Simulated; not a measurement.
# EuMn2P2: which magnetic order is lowest

Does EuMn2P2 prefer parallel or opposed moments?

Calculated with an electronic-structure code; PBEsol with U = 6 eV on Eu f; plane-wave spin-polarised DFT, collinear, default PAW files, self-consistent single point.

## 1. Starting point

Symmetry: P-3m1, No. 164, trigonal system. The conventional cell has a = 3.910 Å, b = 3.910 Å, c = 6.914 Å, α = 90.00°, β = 90.00°, γ = 120.00°. Nearest to Eu lie 6 P at 2.97 Å. Nearest to Mn lie 4 P at 2.34 to 2.37 Å. P has 4 Mn at 2.34 to 2.37 Å and 3 Eu at 2.97 Å nearest. Farther neighbours are not listed.

## 2. Start 1: ferro +++

A self-consistent run from these starting moments shows which magnetic state they lead to.

All moments start parallel, the simplest order.

input.yaml

```yaml
crystal:
  lattice:
    - [3.909850856, 0.0, 0.0]
    - [-1.954925428, 3.3860301663, 0.0]
    - [0.0, 0.0, 6.91392092]
  atoms:
    - { symbol: Eu, position: [0.0, 0.0, 0.0], spin: 7.0 }
    - { symbol: Mn, position: [0.66666667, 0.33333333, 0.61677629], spin: 3.5 }
    - { symbol: Mn, position: [0.33333333, 0.66666667, 0.38322371], spin: 3.5 }
    - { symbol: P, position: [0.66666667, 0.33333333, 0.2785192] }
    - { symbol: P, position: [0.33333333, 0.66666667, 0.7214808] }
magnetization:
  spin_polarized: true
kpoints:
  mp_grid: { grid: [12, 12, 6] }
hamiltonian:
  xc: pbesol
  hubbard: { sites: [{ species: Eu, l: f, u_eff: 6.0 }] }
scf:
  occupations: { method: fermi_dirac, width: 0.1 }
  lower_state_search: "off"
checkpoint:
  write: ground.run
  compress: false
  write_wavefunctions: false
  write_every: 100000
output:
  write_density: true
  write_potential: true
  elf: true
  volumetric_format: npy
```

Run with:

```sh
dft run input.yaml --threads 8 --pin off --max-ram 15360MiB --backend cpu --events-out ev --progress --plain --runs-dir out
```

Numbers of over 12 decimals in the logs are rounded to 6 here.

Output:

```text
Eu: projections on atomic orbitals take those of the free atom [Kr 4d10] 4f7 5s2 5p6 5d0 6s2, of charge +0.00 (hamiltonian.pseudopotentials.projection_atoms); the dataset's partial waves leave at most 1.0e-3 of an orbital's norm unspanned inside its sphere
Mn: projections on atomic orbitals take those of the free atom [Ne] 3s2 3p6 3d5 4s2, of charge +0.00 (hamiltonian.pseudopotentials.projection_atoms); the dataset's partial waves leave at most 9.0e-7 of an orbital's norm unspanned inside its sphere
P: projections on atomic orbitals take those of the free atom [Ne] 3s2 3p3, of charge +0.00 (hamiltonian.pseudopotentials.projection_atoms); the dataset's partial waves leave at most 1.0e-7 of an orbital's norm unspanned inside its sphere
Engine: dft, aarch64-unknown-linux-gnu
Pseudopotentials: kind: paw
Pseudopotential: Eu, paw, valence charge 17, recommended cutoff 420 eV (normal), Eu.paw
Pseudopotential: Mn, paw, valence charge 15, recommended cutoff 420 eV (normal), Mn.paw
Pseudopotential: P, paw, valence charge 5, recommended cutoff 420 eV (normal), P.paw
Functional definition: PBEsol
  exchange = pbesol_x
  correlation = pbesol_c
Crystal: 5 atoms, lattice volume = 91.533 Å³
Basis set: ecut = 420 eV, 1823 PW (Γ)
Bands: 43, of which v1, the nominal top of the filled ones, is band 29 counted from 1 (28 counted from 0)
Symmetry: 12 space group operations
Space group: P-3m1 (ITA 164), of the structure as read, at distance tolerance 4.5e-5 Å
Magnetic group: BNS 164.85 (UNI 1315), of the structure as read, at distance tolerance 4.5e-5 Å
k-points: 100 of 864
Non-local potential: Eu, projectors of the file, l = 0: 3, l = 1: 2, l = 2: 2, l = 3: 3
Non-local potential: Mn, projectors of the file, l = 0: 3, l = 1: 2, l = 2: 3, l = 3: 1
Non-local potential: P, projectors of the file, l = 0: 2, l = 1: 2, l = 2: 2
PAW form: soft (Blöchl's): semilocal exchange-correlation on the pseudo side does not see the compensation charge
PAW frozen core: Eu, regenerated for the run's functional, and the local potential with it (the file was generated under x = pbe(κ = 0.804, μ = 0.219515), c = pbe(β = 0.066725))
PAW frozen core: Mn, regenerated for the run's functional, and the local potential with it (the file was generated under x = pbe(κ = 0.804, μ = 0.219515), c = pbe(β = 0.066725))
PAW frozen core: P, regenerated for the run's functional, and the local potential with it (the file was generated under x = pbe(κ = 0.804, μ = 0.219515), c = pbe(β = 0.066725))
PAW one-centre angular grid: Eu, 590 points (default); XC on 64 Gauss nodes
PAW one-centre angular grid: Mn, 590 points (default); XC on 64 Gauss nodes
PAW one-centre angular grid: P, 110 points (default); XC on 64 Gauss nodes
Initial density: superposition of atomic densities (chi_scale 0.1, normalization cell)
Starting moments: Σ|m| = 14 μB on 3 of 5 sites
Initial wavefunctions: pseudopotential atomic-orbital guess
Functional: x = pbesol(κ = 0.804, μ = 0.123457), c = pbesol(β = 0.046)
SCF iter   1: F=—  HF=-17882.653175 eV  |F-HF|=—  |Δ(HF+E_count)|=         —  Δρ=2.12e-1 (↑2.12e-1 ↓1.66e-1)  dr2=2.67e0  dr2_m=2.97e1  M=12.944 μB ∫|m|=13.369 μB  β_m=0.30  ethr=3.10e-3  ⟨swp⟩=6.9  Hψ=34327  notcnv=0  defer=2
preconditioner: auto → Kerker (q_TF=auto, 2.521 Å⁻¹)  [metal: Δε(μ)=0.007 eV  Ē_g=9.851 eV  σ=0.100 eV  W_gap=0.02  n_scr=22 (ndim 8)  ℏωp=24.2 eV  f_vac=0.000  D(μ)=4.47/eV (n_scr^D=36)]
spin=Collinear: Kerker preconditioning applied to the charge; magnetization (m = ρ↑ − ρ↓) channel mixes plain (no charge-response kernel on spin).
SCF iter   2: F=—  HF=-17883.827976 eV  |F-HF|=—  |Δ(HF+E_count)|=    1.17e0  Δρ=1.42e-1 (↑1.42e-1 ↓1.19e-1)  dr2=1.21e0  dr2_m=1.41e1  M=12.644 μB ∫|m|=13.125 μB  β_m=0.30  ethr=3.10e-3  ⟨swp⟩=3.1  Hψ=15926  notcnv=0  defer=687
SCF iter   3: F=—  HF=-17884.370896 eV  |F-HF|=—  |Δ(HF+E_count)|=   5.43e-1  Δρ=8.78e-2 (↑8.37e-2 ↓8.78e-2)  dr2=2.70e-1  dr2_m=6.14e0  M=12.380 μB ∫|m|=12.899 μB  β_m=0.30  ethr=2.12e-3  ⟨swp⟩=3.4  Hψ=18841  notcnv=0  defer=733
SCF iter   4: F=—  HF=-17884.696022 eV  |F-HF|=—  |Δ(HF+E_count)|=   3.25e-1  Δρ=7.04e-2 (↑7.04e-2 ↓6.20e-2)  dr2=1.46e-1  dr2_m=3.66e0  M=12.326 μB ∫|m|=12.872 μB  β_m=0.30  ethr=4.74e-4  ⟨swp⟩=2.9  Hψ=13505  notcnv=0  defer=729
SCF iter   5: F=—  HF=-17884.862759 eV  |F-HF|=—  |Δ(HF+E_count)|=   1.67e-1  Δρ=4.71e-2 (↑3.92e-2 ↓4.71e-2)  dr2=5.39e-2  dr2_m=1.56e0  M=12.149 μB ∫|m|=12.718 μB  β_m=0.30  ethr=2.56e-4  ⟨swp⟩=3.0  Hψ=15965  notcnv=0  defer=730
SCF iter   6: F=—  HF=-17884.991370 eV  |F-HF|=—  |Δ(HF+E_count)|=   1.29e-1  Δρ=3.84e-2 (↑3.84e-2 ↓3.26e-2)  dr2=3.75e-2  dr2_m=1.06e0  M=12.111 μB ∫|m|=12.690 μB  β_m=0.30  ethr=9.46e-5  ⟨swp⟩=2.4  Hψ=14891  notcnv=0  defer=722
SCF iter   7: F=—  HF=-17885.031219 eV  |F-HF|=—  |Δ(HF+E_count)|=   3.98e-2  Δρ=2.45e-2 (↑2.45e-2 ↓2.39e-2)  dr2=7.62e-4  dr2_m=4.91e-1  M=12.000 μB ∫|m|=12.589 μB  β_m=0.30  ethr=6.57e-5  ⟨swp⟩=2.4  Hψ=15395  notcnv=0  defer=716
SCF iter   8: F=—  HF=-17885.061236 eV  |F-HF|=—  |Δ(HF+E_count)|=   3.00e-2  Δρ=1.77e-2 (↑1.77e-2 ↓1.76e-2)  dr2=8.16e-4  dr2_m=2.62e-1  M=11.932 μB ∫|m|=12.527 μB  β_m=0.30  ethr=1.34e-6  ⟨swp⟩=2.1  Hψ=14739  notcnv=0  defer=711
Mixer restart at iter 8: flushing history
spin-set hold released at iteration 8 (site moments contracting): the magnetisation degrees of freedom join the quasi-Newton model from the next iteration; the mixer history was flushed
SCF iter   9: F=—  HF=-17885.078534 eV  |F-HF|=—  |Δ(HF+E_count)|=   1.73e-2  Δρ=1.38e-2 (↑1.38e-2 ↓1.30e-2)  dr2=6.78e-4  dr2_m=1.51e-1  M=11.881 μB ∫|m|=12.479 μB  β_m=0.65  ethr=1.34e-6  ⟨swp⟩=2.0  Hψ=12802  notcnv=0  defer=711
SCF iter  10: F=—  HF=-17885.107742 eV  |F-HF|=—  |Δ(HF+E_count)|=   2.92e-2  Δρ=3.97e-3 (↑3.97e-3 ↓3.54e-3)  dr2=1.57e-2  dr2_m=9.02e-3  M=11.665 μB ∫|m|=12.266 μB  β_m=0.73  ethr=1.19e-6  ⟨swp⟩=3.0  Hψ=17500  notcnv=0  defer=710
SCF iter  11: F=—  HF=-17885.106303 eV  |F-HF|=—  |Δ(HF+E_count)|=   1.44e-3  Δρ=3.45e-3 (↑3.45e-3 ↓1.19e-3)  dr2=5.40e-3  dr2_m=4.29e-3  M=11.664 μB ∫|m|=12.258 μB  β_m=0.87  ethr=1.19e-6  ⟨swp⟩=2.8  Hψ=16687  notcnv=0  defer=677
SCF iter  12: F=—  HF=-17885.111173 eV  |F-HF|=—  |Δ(HF+E_count)|=   4.87e-3  Δρ=2.93e-3 (↑2.93e-3 ↓2.92e-3)  dr2=2.69e-2  dr2_m=8.83e-4  M=11.623 μB ∫|m|=12.215 μB  β_m=0.58  ethr=1.19e-6  ⟨swp⟩=2.5  Hψ=17240  notcnv=0  defer=674  recentre
SCF iter  13: F=—  HF=-17885.106971 eV  |F-HF|=—  |Δ(HF+E_count)|=   4.20e-3  Δρ=8.93e-4 (↑8.93e-4 ↓3.09e-4)  dr2=3.24e-4  dr2_m=2.90e-4  M=11.596 μB ∫|m|=12.180 μB  β_m=0.79  ethr=1.19e-6  ⟨swp⟩=2.8  Hψ=16882  notcnv=0  defer=659
SCF iter  14: F=—  HF=-17885.107042 eV  |F-HF|=—  |Δ(HF+E_count)|=   7.10e-5  Δρ=1.07e-4 (↑1.07e-4 ↓6.63e-5)  dr2=4.43e-6  dr2_m=5.61e-6  M=11.577 μB ∫|m|=12.156 μB  β_m=0.90  ethr=5.68e-7  ⟨swp⟩=2.3  Hψ=12354  notcnv=0  defer=651
SCF iter  15: F=—  HF=-17885.107045 eV  |F-HF|=—  |Δ(HF+E_count)|=   2.46e-6  Δρ=1.24e-5 (↑1.18e-5 ↓1.24e-5)  dr2=8.22e-7  dr2_m=1.97e-8  M=11.574 μB ∫|m|=12.152 μB  β_m=0.95  ethr=7.77e-9  ⟨swp⟩=2.1  Hψ=13013  notcnv=0  defer=651
SCF iter  16: F=—  HF=-17885.107045 eV  |F-HF|=—  |Δ(HF+E_count)|=   6.46e-9  Δρ=9.47e-6 (↑9.47e-6 ↓3.72e-6)  dr2=2.19e-7  dr2_m=9.43e-9  M=11.574 μB ∫|m|=12.152 μB  β_m=0.87  ethr=1.44e-9  ⟨swp⟩=1.1  Hψ=7979  notcnv=0  defer=651
SCF iter  17: F=-17885.107045 eV  HF=-17885.107045 eV  |F-HF|=1.35e-8  |Δ(HF+E_count)|=   1.56e-8  Δρ=2.51e-6 (↑2.51e-6 ↓1.12e-6)  dr2=1.84e-8  dr2_m=1.08e-9  M=11.574 μB ∫|m|=12.152 μB  ethr=1.75e-10  ⟨swp⟩=11.9  Hψ=33368  notcnv=0
SCF 1 converged in 17 iterations: F = -17885.107045 eV  dr2 = 1.84e-8
  greatest PAW one-centre occupation: 1.001 electrons in one spin orbital (limit 2), on the Mn atom at site 2 (counted from 0), in its partial waves of l = 1
SCF converged after 17 iterations
Magnetization: 11.5739 μB (34.2870 up, 22.7130 down)
Absolute magnetization: 12.1526 μB (∫|ρ↑−ρ↓|, with the PAW one-centre terms)
Spin contamination: 0.1548 ħ² per cell (⟨S²⟩ above its minimum at these occupations)
Per-site moments (μB) at R_I (Å): [(6.812768, 1.223938), (2.175252, 0.964707), (2.175252, 0.964707), (-0.110929, 0.964707), (-0.110929, 0.964707)]
Free energy (F): -17885.107045 eV
Harris-Foulkes:  -17885.107045 eV  (|F-HF|=1.35e-8)
Internal energy: -17884.986699 eV  (E = F + TS)
E sigma→0 (E₀):  -17885.046872 eV
Entropy (-TS):   -0.120346 eV (-24.069 meV/atom)
Fermi energy:    11.700107 eV
--- Per-component energies (eV) ---
  E_band       = -509.676048
  E_kinetic    = 1107.524504
  E_local      = -6826.337230  (includes V_loc(G=0)·N_el)
  E_nonlocal   = 1031.556485
  E_hartree    = 2826.296048
  E_xc         = -525.660418
  E_vxc        = -616.563150  (∫ρ·V_xc dr)
  E_hubbard    = 0.300362  (on-site DFT+U / exact-exchange correction)
  E_vhub       = -20.181364  (the Hubbard potential's part of the band-sum identity)
  E_paw        = -9938.456748  (= ΣΔE_a)
  E_vpaw       = -838.266816  (= ΣTr[D̂ρ^β])
  E_aug_tail   = -0.000013  (compensation charges beyond the density's cutoff)
  E_ewald      = -5561.228013
  E_core_change = 1.018324  (= ΣΔE_core)
  E_smearing   = -0.120346  (= −TS)
  E_closure    = -0.000000  (closes the sum)
  Σ components = -17885.107045   (vs F -17885.107045, Δ=0.00e0)
--- Band table (eV; the first three rows and the last of 200) ---
  k-point 0 ↑: bands = [... 25 lower, 10.0423, 10.0423, 10.0448, 10.1112, 10.3584, 10.9392, 10.9392, 12.5192, ... 10 higher]
  k-point 1 ↑: bands = [... 25 lower, 10.0679, 10.0895, 10.0895, 10.1112, 10.3812, 10.8884, 10.8884, 12.5326, ... 10 higher]
  k-point 2 ↑: bands = [... 25 lower, 10.1112, 10.1529, 10.2270, 10.2270, 10.4222, 10.7715, 10.7715, 11.9723, ... 10 higher]
  k-point 99 ↓: bands = [... 25 lower, 12.8026, 12.8026, 13.4188, 13.4188, 14.2375, 15.8902, 15.8902, 17.1401, ... 10 higher]
Occupation matrices written to <dir>
```

Run time: 9.9 s. Hardware: 8 threads of Arm Neoverse V2, shared host; peak memory 1.1 GiB.

Site moment by atom:

```
atom  site moment (μB)
 Eu1              6.81
 Mn2              2.18
 Mn3              2.18
  P4             -0.11
  P5             -0.11
```

The run ends ferromagnetic, with moments up to 6.81 μB.

Spin density in the ac plane at fractional y = 0.333, with atoms of Mn and P within 0.2 Å of it.

Ten even steps from '0' (0.0 e/Å³) to '9' (3.6 e/Å³), each cell a mean:
```
00000000000000
00000000000000
00000000000000
00000000000000
00000000000000
00000000000000
00000000011000
00000001243100
00000002597300
00000001586200
00000000232100
00000000000000
00000000000000
00000000000000
00000000000000
00000000000000
00000000000000
00000000000000
00000000000000
00000000000000
00000000000000
00000000000000
00000000000000
00000000000000
```
Columns run along a (3.9 Å), rows up along c (6.9 Å). Atoms in or near the plane, at fractional coordinates: Mn at (0.67, 0.62), P at (0.67, 0.28).

Valence density in the ac plane at fractional y = 0.333, with atoms of Mn and P within 0.2 Å of it. It is the smooth field of the valence electrons, not physical close to the nuclei.

Ten steps, logarithmic in the rise over the least value, from '0' (0 e/Å³) to '9' (22 e/Å³), each cell a mean:
```
11111000000000
01111000000000
00110000000000
01110000000000
11111100000000
11111111121111
11111112454321
11111125788631
11111126899731
10001126899731
00000114677521
00000012343211
00000111222111
10000112222211
11111112222221
11111122222221
11001122101222
10001122101222
10000122222221
00000112222211
00000011121110
00110000111000
11111000000000
11211000000000
```
Columns run along a (3.9 Å), rows up along c (6.9 Å). Atoms in or near the plane, at fractional coordinates: Mn at (0.67, 0.62), P at (0.67, 0.28).

ELF in the ac plane at fractional y = 0.333, with atoms of Mn and P within 0.2 Å of it. It is the smooth field of the valence electrons, not physical close to the nuclei.

Values, 24 rows by 14 columns, each cell a mean:
```
0.17 0.26 0.31 0.28 0.19 0.09 0.06 0.08 0.12 0.15 0.13 0.09 0.07 0.08
0.12 0.17 0.20 0.18 0.13 0.08 0.08 0.11 0.15 0.18 0.17 0.13 0.09 0.08
0.14 0.14 0.14 0.14 0.13 0.14 0.16 0.21 0.23 0.24 0.23 0.21 0.18 0.15
0.28 0.27 0.27 0.27 0.28 0.30 0.30 0.28 0.25 0.23 0.23 0.26 0.29 0.30
0.51 0.52 0.51 0.52 0.52 0.48 0.40 0.26 0.18 0.14 0.16 0.22 0.34 0.44
0.61 0.64 0.64 0.64 0.63 0.53 0.36 0.19 0.14 0.13 0.13 0.16 0.28 0.46
0.59 0.65 0.65 0.65 0.62 0.46 0.26 0.21 0.31 0.38 0.34 0.24 0.21 0.36
0.49 0.60 0.62 0.61 0.54 0.34 0.21 0.37 0.60 0.72 0.67 0.46 0.23 0.24
0.38 0.51 0.55 0.54 0.44 0.24 0.19 0.48 0.75 0.86 0.82 0.59 0.26 0.18
0.29 0.40 0.44 0.42 0.34 0.20 0.18 0.46 0.73 0.84 0.79 0.57 0.25 0.16
0.27 0.32 0.32 0.32 0.30 0.21 0.16 0.32 0.53 0.64 0.59 0.40 0.19 0.17
0.27 0.23 0.20 0.21 0.26 0.27 0.22 0.19 0.23 0.27 0.25 0.20 0.20 0.25
0.25 0.17 0.13 0.14 0.21 0.31 0.35 0.32 0.29 0.28 0.28 0.31 0.34 0.34
0.23 0.13 0.10 0.11 0.19 0.36 0.52 0.64 0.67 0.67 0.67 0.65 0.57 0.44
0.26 0.14 0.11 0.12 0.21 0.43 0.64 0.75 0.74 0.70 0.72 0.75 0.70 0.54
0.37 0.19 0.14 0.16 0.29 0.56 0.73 0.70 0.43 0.21 0.31 0.62 0.76 0.66
0.48 0.27 0.19 0.22 0.39 0.65 0.77 0.58 0.14 0.01 0.04 0.41 0.77 0.73
0.54 0.33 0.23 0.27 0.46 0.70 0.80 0.62 0.17 0.02 0.06 0.45 0.79 0.76
0.49 0.30 0.20 0.24 0.41 0.67 0.80 0.77 0.53 0.31 0.42 0.70 0.81 0.74
0.32 0.18 0.12 0.14 0.25 0.51 0.72 0.82 0.81 0.78 0.80 0.82 0.77 0.60
0.15 0.10 0.10 0.09 0.12 0.25 0.49 0.73 0.81 0.83 0.82 0.76 0.59 0.35
0.11 0.14 0.17 0.15 0.11 0.12 0.23 0.50 0.66 0.72 0.69 0.56 0.32 0.16
0.16 0.25 0.31 0.28 0.18 0.09 0.09 0.21 0.36 0.44 0.40 0.26 0.13 0.09
0.20 0.31 0.37 0.34 0.22 0.10 0.07 0.10 0.18 0.23 0.20 0.13 0.08 0.09
```
Columns run along a (3.9 Å), rows up along c (6.9 Å). Atoms in or near the plane, at fractional coordinates: Mn at (0.67, 0.62), P at (0.67, 0.28).

## 3. Run 2 (antiferro q=(0,0,1/2) +−+−+−)

Wavevectors q are in fractions of the reciprocal vectors of the first cell as typed.

Opposed moments come next; the k mesh has the same density, so that energies compare.

This order needs a doubled cell of 10 atoms.

input.yaml, the sections that differ from step 2:

```yaml
crystal:
  lattice:
    - [3.909850856, 0.0, 0.0]
    - [-1.954925428, 3.3860301663, 0.0]
    - [0.0, 0.0, 13.82784184]
  atoms:
    - { symbol: Eu, position: [0.0, 0.0, 0.0], spin: 7.0 }
    - { symbol: Eu, position: [0.0, 0.0, 0.5], spin: -7.0 }
    - { symbol: Mn, position: [0.66666667, 0.33333333, 0.308388145], spin: 3.5 }
    - { symbol: Mn, position: [0.66666667, 0.33333333, 0.808388145], spin: -3.5 }
    - { symbol: Mn, position: [0.33333333, 0.66666667, 0.191611855], spin: 3.5 }
    - { symbol: Mn, position: [0.33333333, 0.66666667, 0.691611855], spin: -3.5 }
    - { symbol: P, position: [0.66666667, 0.33333333, 0.1392596] }
    - { symbol: P, position: [0.66666667, 0.33333333, 0.6392596] }
    - { symbol: P, position: [0.33333333, 0.66666667, 0.3607404] }
    - { symbol: P, position: [0.33333333, 0.66666667, 0.8607404] }
kpoints:
  mp_grid: { grid: [12, 12, 3] }
# magnetization, hamiltonian, scf, checkpoint: as in step 2
# output: removed
```

Output:

```text
[...]
Crystal: 10 atoms, lattice volume = 183.065 Å³
Basis set: ecut = 420 eV, 3623 PW (Γ)
Bands: 86, of which v1, the nominal top of the filled ones, is band 57 counted from 1 (56 counted from 0)
Symmetry: 6 space group operations
[...]
k-points: 50 of 432 (time reversal used)
[...]
Starting moments: Σ|m| = 28 μB on 6 of 10 sites
Starting magnetic order: antiferromagnet; a translation exchanges its spin sublattices: spin-degenerate at every k-point
[...]
SCF iter   1: F=—  HF=-35765.469675 eV  |F-HF|=—  |Δ(HF+E_count)|=         —  Δρ=1.90e-1 (↑1.90e-1 ↓1.90e-1)  dr2=5.29e0  dr2_m=5.94e1  M=0.000 μB ∫|m|=26.576 μB  β_m=0.30  ethr=3.10e-3  ⟨swp⟩=6.0  Hψ=17602  notcnv=0  defer=84
[...]
SCF iter  20: F=-35770.271294 eV  HF=-35770.271294 eV  |F-HF|=5.79e-9  |Δ(HF+E_count)|=   2.37e-8  Δρ=1.83e-6 (↑1.83e-6 ↓1.83e-6)  dr2=1.49e-8  dr2_m=1.86e-9  M=0.000 μB ∫|m|=24.500 μB  ethr=8.77e-11  ⟨swp⟩=15.7  Hψ=23478  notcnv=0
SCF 1 converged in 20 iterations: F = -35770.271294 eV  dr2 = 1.49e-8
[...]
SCF converged after 20 iterations
Magnetization: 0.0000 μB (57.0000 up, 57.0000 down)
Absolute magnetization: 24.5016 μB (∫|ρ↑−ρ↓|, with the PAW one-centre terms)
[...]
Per-site moments (μB) at R_I (Å): [(6.813764, 1.223938), (-6.813764, 1.223938), (2.283659, 0.964707), (-2.283659, 0.964707), (2.188878, 0.964707), (-2.188878, 0.964707), (-0.109126, 0.964707), (0.109126, 0.964707), (-0.069938, 0.964707), (0.069938, 0.964707)]
Free energy (F): -35770.271294 eV
[...]
Internal energy: -35770.037301 eV  (E = F + TS)
E sigma→0 (E₀):  -35770.154297 eV
Entropy (-TS):   -0.233993 eV (-23.399 meV/atom)
Fermi energy:    11.669253 eV
[...]
Occupation matrices written to <dir>
```

It took 20 s on 8 threads; peak memory 1.8 GiB.

Site moment by atom:

```
atom  site moment (μB)
 Eu1              6.81
 Eu2             -6.81
 Mn3              2.28
 Mn4             -2.28
 Mn5              2.19
 Mn6             -2.19
  P7             -0.11
  P8              0.11
  P9             -0.07
 P10              0.07
```

The run ends antiferromagnetic, with moments up to 6.81 μB, 5.72 meV an atom below the first run in free energy.

## 4. Run 3 (antiferro q=(0,1/2,1/2) +−+−+−)

The density is converged from the given moments; the state reached depends on that start.

This order needs a doubled cell of 10 atoms.

This run holds the same structure in another cell (b 3.910 → 7.820 Å, c 13.828 → 7.943 Å, α 90.0 → 60.5°, β 90.0 → 104.2°).

input.yaml, the sections that differ from step 3:

```yaml
crystal:
  lattice:
    - [3.909850856, 0.0, 0.0]
    - [-3.909850856, 6.7720603326, 0.0]
    - [-1.954925428, 3.3860301663, 6.91392092]
  atoms:
    - { symbol: Eu, position: [0.0, 0.0, 0.0], spin: 7.0 }
    - { symbol: Eu, position: [0.0, 0.5, 0.0], spin: -7.0 }
    - { symbol: Mn, position: [0.66666667, 0.85827852, 0.61677629], spin: 3.5 }
    - { symbol: Mn, position: [0.66666667, 0.35827852, 0.61677629], spin: -3.5 }
    - { symbol: Mn, position: [0.33333333, 0.14172148, 0.38322371], spin: 3.5 }
    - { symbol: Mn, position: [0.33333333, 0.64172148, 0.38322371], spin: -3.5 }
    - { symbol: P, position: [0.66666667, 0.027407065, 0.2785192] }
    - { symbol: P, position: [0.66666667, 0.527407065, 0.2785192] }
    - { symbol: P, position: [0.33333333, 0.972592935, 0.7214808] }
    - { symbol: P, position: [0.33333333, 0.472592935, 0.7214808] }
kpoints:
  mp_grid: { grid: [12, 6, 12] }
# magnetization, hamiltonian, scf, checkpoint: as in step 3
```

Output:

```text
[...]
Crystal: 10 atoms, lattice volume = 183.065 Å³
Basis set: ecut = 420 eV, 3591 PW (Γ)
Bands: 86, of which v1, the nominal top of the filled ones, is band 57 counted from 1 (56 counted from 0)
Symmetry: 4 space group operations
[...]
k-points: 242 of 864
[...]
Starting moments: Σ|m| = 28 μB on 6 of 10 sites
[...]
Free energy (F): -35770.233563 eV
[...]
Internal energy: -35769.993781 eV  (E = F + TS)
E sigma→0 (E₀):  -35770.113672 eV
Entropy (-TS):   -0.239782 eV (-23.978 meV/atom)
Fermi energy:    11.661806 eV
[...]
Occupation matrices written to <dir>
[key lines of the parts left out:]
SCF converged after 17 iterations
Magnetization: 0.0000 μB (57.0000 up, 57.0000 down)
```

Elapsed: 46 s, on 8 threads; peak memory 5.4 GiB; 6 min of CPU time.

Site moment by atom:

```
atom  site moment (μB)
 Eu1              6.82
 Eu2             -6.82
 Mn3              2.50
 Mn4             -2.50
 Mn5              2.50
 Mn6             -2.50
  P7             -0.05
  P8              0.05
  P9             -0.05
 P10              0.05
```

The run ends antiferromagnetic, with moments up to 6.82 μB, 1.95 meV an atom below the first run in free energy.

(Continued in part 2 of 2.)

[Logs and program files are shortened in this print: banners, set-up blocks, solver, clock and traceback lines can be left out without a mark of their own.]

[Logs are printed without paths, hosts, clocks, repeated set-up lines and the standing remarks that a program may print on its own settings, such as how far it seeks lower states.]

[Hosts, paths, dates, database ids (printed as entryN), source tags and the programs' standing remarks are cut or masked in the printed files.]

[Where a cell is said to come from a database of computed structures, the database is the Materials Project.]
